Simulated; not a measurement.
**Sharvin conductance of ThSb2 (P4/nmm)**

Aim: how many channels does ThSb2 (P4/nmm) offer at the Fermi level along one axis?

Method: plane-wave DFT, PBEsol, PAW files; ballistic transport by layer matching (Landauer), zero bias, in the first sound run; inputs show where later runs differ.

**1. The starting structure**

It takes space group P4/nmm (No. 129, tetragonal). Conventional cell: a = 4.408 Å, b = 4.408 Å, c = 9.205 Å, α = 90.00°, β = 90.00°, γ = 90.00°. Th has 9 Sb at 3.22 to 3.37 Å nearest. Nearest to Sb lie 4 Sb at 3.12 Å and 4 Th at 3.37 Å. Sb has 5 Th at 3.22 to 3.29 Å nearest. Farther neighbours are not listed.

As a file:

```cif
data_structure
_symmetry_space_group_name_H-M 'P4/nmm:1'
_symmetry_Int_Tables_number 129
_cell_length_a 4.4075
_cell_length_b 4.4075
_cell_length_c 9.2047
_cell_angle_alpha 90.000
_cell_angle_beta 90.000
_cell_angle_gamma 90.000
_cell_volume 178.81
loop_
_atom_site_label
_atom_site_type_symbol
_atom_site_symmetry_multiplicity
_atom_site_Wyckoff_symbol
_atom_site_fract_x
_atom_site_fract_y
_atom_site_fract_z
_atom_site_occupancy
Th1 Th 2 c 0.50000 0.00000 0.27739 1
Sb1 Sb 2 a 0.50000 0.50000 0.00000 1
Sb2 Sb 2 c 0.50000 0.00000 0.63443 1
```

**2. Ground state**

A single point of the primitive cell comes first: the pressure and the density of states show where the cell and the Fermi level stand.

Contents of input.yaml:

```yaml
crystal:
  lattice:
    - [4.40751749, 0.0, 0.0]
    - [0.0, 4.40751749, 0.0]
    - [0.0, 0.0, 9.20471763]
  atoms:
    - { symbol: Th, position: [0.5, 0.0, 0.27738591] }
    - { symbol: Th, position: [0.0, 0.5, 0.72261409] }
    - { symbol: Sb, position: [0.5, 0.5, 0.0] }
    - { symbol: Sb, position: [0.0, 0.0, 0.0] }
    - { symbol: Sb, position: [0.5, 0.0, 0.63443252] }
    - { symbol: Sb, position: [0.0, 0.5, 0.36556748] }
hamiltonian:
  xc: pbesol
scf:
  occupations: { method: fermi_dirac, width: 0.05 }
kpoints:
  mp_grid: { grid: [9, 9, 5] }
output:
  dos: { projected: false, e_range: [-8, 6], de: 0.05 }
  forces: true
  stress: true
```

The run is started by

```sh
$ dft run input.yaml --threads 4 --pin off --max-ram 8192MiB --backend cpu --events-out ev --progress --plain --runs-dir out
```

Numbers of over 12 decimals in the logs are rounded to 6 here.

What it wrote:

```text
Engine: dft, x86_64-unknown-linux-gnu
Pseudopotentials: kind: paw
Pseudopotential: Th, paw, valence charge 12, recommended cutoff 420 eV (normal), Th.paw
Pseudopotential: Sb, paw, valence charge 15, recommended cutoff 420 eV (normal), Sb.paw
Functional definition: PBEsol
  exchange = pbesol_x
  correlation = pbesol_c
Crystal: 6 atoms, lattice volume = 178.813 Å³
Basis set: ecut = 420 eV, 3535 PW (Γ), exchange–correlation on 60×60×128 points (8 copies of the dense FFT grid, shifted against one another)
Bands: 51, of which v1, the nominal top of the filled ones, is band 42 counted from 1 (41 counted from 0)
Symmetry: 16 space group operations
Space group: P4/nmm (ITA 129), of the structure as read, at distance tolerance 5.6e-5 Å
k-points: 45 of 405
Non-local potential: Th, projectors of the file, l = 0: 3, l = 1: 2, l = 2: 2, l = 3: 3
Non-local potential: Sb, projectors of the file, l = 0: 2, l = 1: 2, l = 2: 2, l = 3: 2
PAW form: soft (Blöchl's): semilocal exchange-correlation on the pseudo side does not see the compensation charge
PAW frozen core: Th, regenerated for the run's functional, and the local potential with it (the file was generated under x = pbe(κ = 0.804, μ = 0.219515), c = pbe(β = 0.066725))
PAW frozen core: Sb, regenerated for the run's functional, and the local potential with it (the file was generated under x = pbe(κ = 0.804, μ = 0.219515), c = pbe(β = 0.066725))
PAW one-centre angular grid: Th, 590 points (default); XC on 64 Gauss nodes
PAW one-centre angular grid: Sb, 590 points (default); XC on 64 Gauss nodes
Initial density: superposition of atomic densities (neutral atoms: chi_scale 0, normalization atom), corrected by the library's trained network
Initial wavefunctions: pseudopotential atomic-orbital guess
Functional: x = pbesol(κ = 0.804, μ = 0.123457), c = pbesol(β = 0.046)
SCF iter   1: F=—  HF=-51749.327859 eV  |F-HF|=—  |Δ(HF+E_count)|=         —  Δρ=5.75e-3  dr2=4.10e-2  ethr=1.77e-3  ⟨swp⟩=6.7  Hψ=8886  notcnv=0  defer=4
preconditioner: auto → Kerker (q_TF=auto, 2.405 Å⁻¹)  [metal: Δε(μ)=0.020 eV  Ē_g=5.639 eV  σ=0.050 eV  W_gap=0.10  n_scr=38 (ndim 8)  ℏωp=14.7 eV  f_vac=0.000  D(μ)=2.64/eV (n_scr^D=16)]
SCF iter   2: F=—  HF=-51749.327271 eV  |F-HF|=—  |Δ(HF+E_count)|=   5.88e-4  Δρ=3.40e-3  dr2=1.97e-2  ethr=4.89e-5  ⟨swp⟩=2.0  Hψ=2933  notcnv=0  defer=12
SCF iter   3: F=—  HF=-51749.329190 eV  |F-HF|=—  |Δ(HF+E_count)|=   1.92e-3  Δρ=7.20e-4  dr2=6.65e-4  ethr=2.34e-5  ⟨swp⟩=3.0  Hψ=4130  notcnv=0  defer=12
SCF iter   4: F=—  HF=-51749.328927 eV  |F-HF|=—  |Δ(HF+E_count)|=   2.62e-4  Δρ=1.80e-4  dr2=1.36e-4  ethr=7.91e-7  ⟨swp⟩=2.0  Hψ=4013  notcnv=0  defer=12
SCF iter   5: F=—  HF=-51749.328919 eV  |F-HF|=—  |Δ(HF+E_count)|=   8.40e-6  Δρ=6.87e-5  dr2=4.73e-5  ethr=1.62e-7  ⟨swp⟩=1.0  Hψ=2212  notcnv=0  defer=12
SCF iter   6: F=—  HF=-51749.328903 eV  |F-HF|=—  |Δ(HF+E_count)|=   1.57e-5  Δρ=3.80e-5  dr2=8.81e-6  ethr=5.63e-8  ⟨swp⟩=2.0  Hψ=2597  notcnv=0  defer=17
SCF iter   7: F=—  HF=-51749.328902 eV  |F-HF|=—  |Δ(HF+E_count)|=   1.44e-6  Δρ=1.57e-5  dr2=1.02e-6  ethr=1.05e-8  ⟨swp⟩=2.2  Hψ=2803  notcnv=0  defer=17
SCF iter   8: F=-51749.328902 eV  HF=-51749.328902 eV  |F-HF|=3.51e-8  |Δ(HF+E_count)|=   2.22e-7  Δρ=3.12e-6  dr2=4.29e-8  ethr=1.19e-10  ⟨swp⟩=11.0  Hψ=12536  notcnv=0
SCF 1 converged in 8 iterations: F = -51749.328902 eV  dr2 = 4.29e-8
  greatest PAW one-centre occupation: 0.996 electrons in one spin orbital (limit 2), on the Sb atom at site 3 (counted from 0), in its partial waves of l = 2
SCF converged after 8 iterations
Free energy (F): -51749.328902 eV
Harris-Foulkes:  -51749.328902 eV  (|F-HF|=3.51e-8)
Internal energy: -51749.308595 eV  (E = F + TS)
E sigma→0 (E₀):  -51749.318749 eV
Entropy (-TS):   -0.020306 eV (-3.384 meV/atom)
Fermi energy:    12.023165 eV
--- Per-component energies (eV) ---
  E_band       = -603.331853
  E_kinetic    = 1280.678036
  E_local      = -6994.148450  (includes V_loc(G=0)·N_el)
  E_nonlocal   = 1779.118201
  E_hartree    = 3076.929759
  E_xc         = -1322.709875
  E_vxc        = -743.419738  (∫ρ·V_xc dr)
  E_paw        = -41750.699481  (= ΣΔE_a)
  E_vpaw       = -2079.426408  (= ΣTr[D̂ρ^β])
  E_aug_tail   = -0.000009  (compensation charges beyond the density's cutoff)
  E_ewald      = -7820.078862
  E_core_change = 1.602085  (= ΣΔE_core)
  E_smearing   = -0.020306  (= −TS)
  E_closure    = -0.000000  (closes the sum)
  Σ components = -51749.328902   (vs F -51749.328902, Δ=0.00e0)
--- Forces (eV/Å), atoms counted from 1 ---
  atom   1  Th     0.00000000     0.00000000    -0.03141588
  atom   2  Th     0.00000000     0.00000000     0.03141588
  atom   3  Sb     0.00000000     0.00000000     0.00000000
  atom   4  Sb     0.00000000     0.00000000     0.00000000
  atom   5  Sb     0.00000000     0.00000000     0.02790491
  atom   6  Sb     0.00000000     0.00000000    -0.02790491
  max |Σ_I F_I| component: 0.00e0 eV/Å
--- Stress (GPa, compression-positive) ---
       -2.931576       0.000000       0.000000
        0.000000      -2.931576       0.000000
        0.000000       0.000000      -3.174167
  P = ⅓ Tr σ = -3.0124 GPa (-30.124 kbar)
--- Band table (eV; the first three rows and the last of 45) ---
  k-point 0: bands = [... 38 lower, 10.9078, 11.7785, 12.0001, 12.0001, 12.6052, 13.4590, 13.5290, 13.5290, ... 5 higher]
  k-point 1: bands = [... 38 lower, 10.8730, 11.9159, 12.0319, 12.0319, 12.3204, 13.3030, 13.3945, 13.5513, ... 5 higher]
  k-point 2: bands = [... 38 lower, 10.8202, 11.5024, 12.0815, 12.0815, 12.2020, 12.9964, 13.5526, 13.5788, ... 5 higher]
  k-point 44: bands = [... 38 lower, 10.9320, 10.9714, 11.2718, 11.4683, 13.6198, 13.6792, 13.7220, 13.7722, ... 5 higher]
```

Elapsed: 2.6 s, on 4 threads of AMD EPYC 9R45, shared host; peak memory 0.77 GiB.

Numbers from this step:

- free energy: -51749.3289 eV
- energy at zero smearing: -51749.3187 eV
- Fermi energy: 12.02 eV
- pressure: -3.012 GPa

The density of states has structure finer than the step of the table below, so its rows give means over 0.25 eV, whole bins alone (the curve runs from -8 to 1.6 eV). Peaks (eV: height): -2.800: 5.68, -1.850: 8.05, -1.450: 10.5, -0.800: 7.97.

Cut short of the highest computed levels, where the bands run out. Density of states against energy, zero at the Fermi level; means over each step:

energy (eV), density of states (states/eV a cell) and a bar:
```
    -7.75        0.8 ###
    -7.50        0.5 ##
    -7.25        0.4 #
    -7.00        0.3 #
    -6.75        0.3 #
    -6.50        0.1 
    -6.25        0.0 
    -6.00        0.0 
    -5.75        0.0 
    -5.50        0.0 
    -5.25        0.0 
    -5.00        0.5 ##
    -4.75        1.0 ####
    -4.50        1.0 ####
    -4.25        1.5 ######
    -4.00        3.0 ###########
    -3.75        3.2 ############
    -3.50        3.5 #############
    -3.25        2.5 #########
    -3.00        3.8 ##############
    -2.75        4.4 #################
    -2.50        4.3 ################
    -2.25        5.9 ######################
    -2.00        6.9 ##########################
    -1.75        4.9 ##################
    -1.50        8.0 ##############################
    -1.25        6.3 ########################
    -1.00        3.6 #############
    -0.75        6.8 #########################
    -0.50        5.0 ###################
    -0.25        2.5 ##########
     0.00        2.1 ########
     0.25        2.4 #########
     0.50        2.1 ########
     0.75        1.7 ######
     1.00        3.3 ############
     1.25        5.1 ###################
```

The pressure of -3.0 GPa shows that this functional would shrink the cell, by an amount that the stiffness sets; the lattice is kept as given.

**3. Current along the normal of (001)**

The cell is set up so that its first two vectors span the (001) plane. A perfect crystal passes every channel, so the count of right-moving states at the Fermi level is the result. The mesh across the current, 16×16, is finer than the density's, because channels open and close sharply across the zone. Energies from -0.27 to 0.27 eV in steps of 0.036 eV cover the slope of the Fermi function at 300 K, so the program can form a conductance.

System of this step: ThSb2. Symmetry: P4/nmm, No. 129, tetragonal system. The conventional cell has a = 4.408 Å, b = 4.408 Å, c = 9.205 Å, α = 90.00°, β = 90.00°, γ = 90.00°. Nearest to Sb lie 4 Sb at 3.12 Å and 4 Th at 3.37 Å. Nearest to Th lie 9 Sb at 3.22 to 3.37 Å. Nearest to Sb lie 5 Th at 3.22 to 3.29 Å. built on the (0 0 1) plane. Farther neighbours are not listed.

Contents of input.yaml:

```yaml
crystal:
  lattice:
    - [4.40751749, 0.0, 0.0]
    - [0.0, 4.40751749, 0.0]
    - [0.0, 0.0, 9.20471763]
  atoms:
    - { symbol: Sb, position: [0.0, 0.0, 0.0] }
    - { symbol: Sb, position: [0.5, 0.5, 0.0] }
    - { symbol: Th, position: [0.5, 0.0, 0.27738591] }
    - { symbol: Sb, position: [0.0, 0.5, 0.36556748] }
    - { symbol: Sb, position: [0.5, 0.0, 0.63443252] }
    - { symbol: Th, position: [0.0, 0.5, 0.72261409] }
hamiltonian:
  xc: pbesol
scf:
  occupations: { method: fermi_dirac, width: 0.05 }
kpoints:
  mp_grid: { grid: [9, 9, 5] }
output:
  transmission:
    leads: [[0, 0]]
    kmesh: [16, 16]
    e_range: [-0.27, 0.27]
    de: 0.036
```

What it wrote:

```text
[...]
Crystal: 6 atoms, lattice volume = 178.813 Å³
Basis set: ecut = 420 eV, 3535 PW (Γ)
Bands: 51, of which v1, the nominal top of the filled ones, is band 42 counted from 1 (41 counted from 0)
Symmetry: 16 space group operations
[...]
k-points: 45 of 405
[...]
SCF iter   1: F=—  HF=-51749.328115 eV  |F-HF|=—  |Δ(HF+E_count)|=         —  Δρ=5.75e-3  dr2=4.07e-2  ethr=1.77e-3  ⟨swp⟩=6.6  Hψ=8853  notcnv=0  defer=4
[...]
SCF iter   8: F=-51749.328890 eV  HF=-51749.328890 eV  |F-HF|=3.39e-8  |Δ(HF+E_count)|=   2.22e-7  Δρ=3.08e-6  dr2=4.15e-8  ethr=1.19e-10  ⟨swp⟩=9.0  Hψ=9026  notcnv=0
SCF 1 converged in 8 iterations: F = -51749.328890 eV  dr2 = 4.15e-8
[...]
transmission: 80 of 720 steps passed
transmission: 144 of 720 steps passed
[...]
transmission: 720 of 720 steps passed
SCF converged after 8 iterations
Free energy (F): -51749.328890 eV
[...]
Internal energy: -51749.308584 eV  (E = F + TS)
E sigma→0 (E₀):  -51749.318737 eV
Entropy (-TS):   -0.020306 eV (-3.384 meV/atom)
Fermi energy:    12.023164 eV
[...]
--- Band table (eV; the first three rows and the last of 45) ---
  k-point 0: bands = [... 38 lower, 10.9078, 11.7785, 12.0001, 12.0001, 12.6052, 13.4590, 13.5290, 13.5290, ... 5 higher]
  k-point 1: bands = [... 38 lower, 10.8730, 11.9159, 12.0319, 12.0319, 12.3204, 13.3030, 13.3945, 13.5513, ... 5 higher]
  k-point 2: bands = [... 38 lower, 10.8202, 11.5024, 12.0815, 12.0815, 12.2020, 12.9964, 13.5526, 13.5788, ... 5 higher]
  k-point 44: bands = [... 38 lower, 10.9320, 10.9714, 11.2718, 11.4683, 13.6198, 13.6792, 13.7220, 13.7722, ... 5 higher]
--- Transmission ---
  basis      : 177 plane waves across, 16 finite elements along
  points     : 45, standing for a mesh of 16 x 16
  filling    : by the input's occupations and mesh, since the crystals that have channels conduct as metals do. If one of these is a semiconductor, that mesh has misplaced its level
  energies   : 16 from -0.270000 to 0.270000 eV about the Fermi level, 0.036000 eV apart; the leads are filled to 0.000000 eV, and channels, transmission and decay are at 0.018000 eV
  crystal 0  : Sb4Th2, at the sites [0, 0], period 9.2047 Å: whole cells are its period
    offset         : up to 0.0000 Å between an atom of the period and one for which it stands
    filled         : 45.0 meV over the level at which it is neutral
    channels       : 5.000000e-1 a spin
    conductance    : 2.0468e14 S/m² at 300 K; may be off by some 0.0 % by where its bands' edges are placed, 15.1 % from the k-mesh, 6.2 % from the distance to neutral
    slowest decay  : 0.0168 /Å at (0.3750, 0.1250)
```

Wall time 88 s (4 threads); peak memory 0.96 GiB.

This step gave:

```
cell area                                  : 19.43 Å²
ballistic conductance of the lead          : 2.05e14 S/m²
estimated errors of the lead's conductance : 0, 15.1, 6.2 % (band edges, k-mesh, distance from neutral)
lead conductance per cell                  : 0.5132 G₀
```

Per spin. Table of open channels, zone mean, lead by energy, zero at the Fermi level:

| energy (eV) | open channels, zone mean, lead |
| --- | --- |
| -0.270 | 0.629 |
| -0.234 | 0.633 |
| -0.198 | 0.555 |
| -0.162 | 0.477 |
| -0.126 | 0.617 |
| -0.090 | 0.586 |
| -0.054 | 0.539 |
| -0.018 | 0.516 |
| 0.018 | 0.5 |
| 0.054 | 0.453 |
| 0.090 | 0.508 |
| 0.126 | 0.539 |
| 0.162 | 0.492 |
| 0.198 | 0.492 |
| 0.234 | 0.445 |
| 0.270 | 0.457 |

Open channels over k1 and k2. At -0.0180 eV from the Fermi level (the log's summary may quote the solved energy on the other side of it).

Values, 16 rows by 16 columns:
```
0.00 0.00 0.00 0.00 0.00 0.00 0.00 1.00 1.00 1.00 0.00 0.00 0.00 0.00 0.00 0.00
0.00 0.00 0.00 0.00 0.00 0.00 1.00 0.00 0.00 0.00 1.00 0.00 0.00 0.00 0.00 0.00
0.00 0.00 0.00 0.00 0.00 0.00 1.00 0.00 1.00 0.00 1.00 0.00 0.00 0.00 0.00 0.00
0.00 0.00 0.00 0.00 1.00 1.00 1.00 1.00 1.00 1.00 1.00 1.00 1.00 0.00 0.00 0.00
0.00 0.00 0.00 0.00 1.00 1.00 1.00 1.00 1.00 1.00 1.00 1.00 1.00 0.00 0.00 0.00
0.00 0.00 1.00 1.00 1.00 1.00 1.00 1.00 1.00 1.00 1.00 1.00 1.00 1.00 1.00 0.00
2.00 1.00 0.00 0.00 1.00 1.00 1.00 1.00 2.00 1.00 1.00 1.00 1.00 0.00 0.00 1.00
2.00 1.00 0.00 1.00 1.00 1.00 1.00 2.00 4.00 2.00 1.00 1.00 1.00 1.00 0.00 1.00
2.00 1.00 0.00 0.00 1.00 1.00 1.00 1.00 2.00 1.00 1.00 1.00 1.00 0.00 0.00 1.00
0.00 0.00 1.00 1.00 1.00 1.00 1.00 1.00 1.00 1.00 1.00 1.00 1.00 1.00 1.00 0.00
0.00 0.00 0.00 0.00 1.00 1.00 1.00 1.00 1.00 1.00 1.00 1.00 1.00 0.00 0.00 0.00
0.00 0.00 0.00 0.00 1.00 1.00 1.00 1.00 1.00 1.00 1.00 1.00 1.00 0.00 0.00 0.00
0.00 0.00 0.00 0.00 0.00 0.00 1.00 0.00 1.00 0.00 1.00 0.00 0.00 0.00 0.00 0.00
0.00 0.00 0.00 0.00 0.00 0.00 1.00 0.00 0.00 0.00 1.00 0.00 0.00 0.00 0.00 0.00
0.00 0.00 0.00 0.00 0.00 0.00 0.00 1.00 1.00 1.00 0.00 0.00 0.00 0.00 0.00 0.00
0.00 0.00 0.00 0.00 0.00 0.00 0.00 2.00 2.00 2.00 0.00 0.00 0.00 0.00 0.00 0.00
```
Columns: k1 (b1) from -0.5 to 0.438; rows upwards: k2 (b2) from -0.5 to 0.438.

K parallel (0, 0); listed up to 1.5 Å⁻¹. Im kz of the slowest decaying states against energy, zero at the Fermi level:

| energy (eV) | decay 1 (Å⁻¹) | decay 2 (Å⁻¹) | decay 3 (Å⁻¹) | decay 4 (Å⁻¹) |
| --- | --- | --- | --- | --- |
| -0.270 | 0.0557 | 0.253 | 0.298 | 0.525 |
| -0.234 | 0.243 | 0.294 | 0.519 | 1.28 |
| -0.198 | 0.230 | 0.291 | 0.512 | 1.27 |
| -0.162 | 0.214 | 0.287 | 0.506 | 1.27 |
| -0.126 | 0.192 | 0.284 | 0.499 | 1.26 |
| -0.090 | 0.163 | 0.280 | 0.493 | 1.25 |
| -0.054 | 0.117 | 0.276 | 0.487 | 1.25 |
| -0.018 | 0.272 | 0.481 | 1.24 | 1.40 |
| 0.018 | 0.267 | 0.475 | 1.24 | 1.40 |
| 0.054 | 0.263 | 0.470 | 1.23 | 1.39 |
| 0.090 | 0.109 | 0.258 | 0.464 | 1.22 |
| 0.126 | 0.165 | 0.253 | 0.459 | 1.22 |
| 0.162 | 0.2 | 0.248 | 0.454 | 1.21 |
| 0.198 | 0.226 | 0.243 | 0.449 | 1.21 |
| 0.234 | 0.237 | 0.247 | 0.444 | 1.20 |
| 0.270 | 0.0346 | 0.232 | 0.263 | 0.439 |

The program's largest error estimate for it is 15 %, from the k-mesh.

By hand: G/A = G0 N/A = 7.748×10⁻⁵ S × 0.5132 / 19.43×10⁻²⁰ m² = 0.205×10¹⁵ S/m², with N the thermal mean of the channels per spin.

[end of part 1 of 2]

[Logs are printed without paths, hosts, clocks, repeated set-up lines and the standing remarks that a program may print on its own settings, such as how far it seeks lower states.]

[Hosts, paths, dates, database ids (printed as entryN), source tags and the programs' standing remarks are cut or masked in the printed files.]
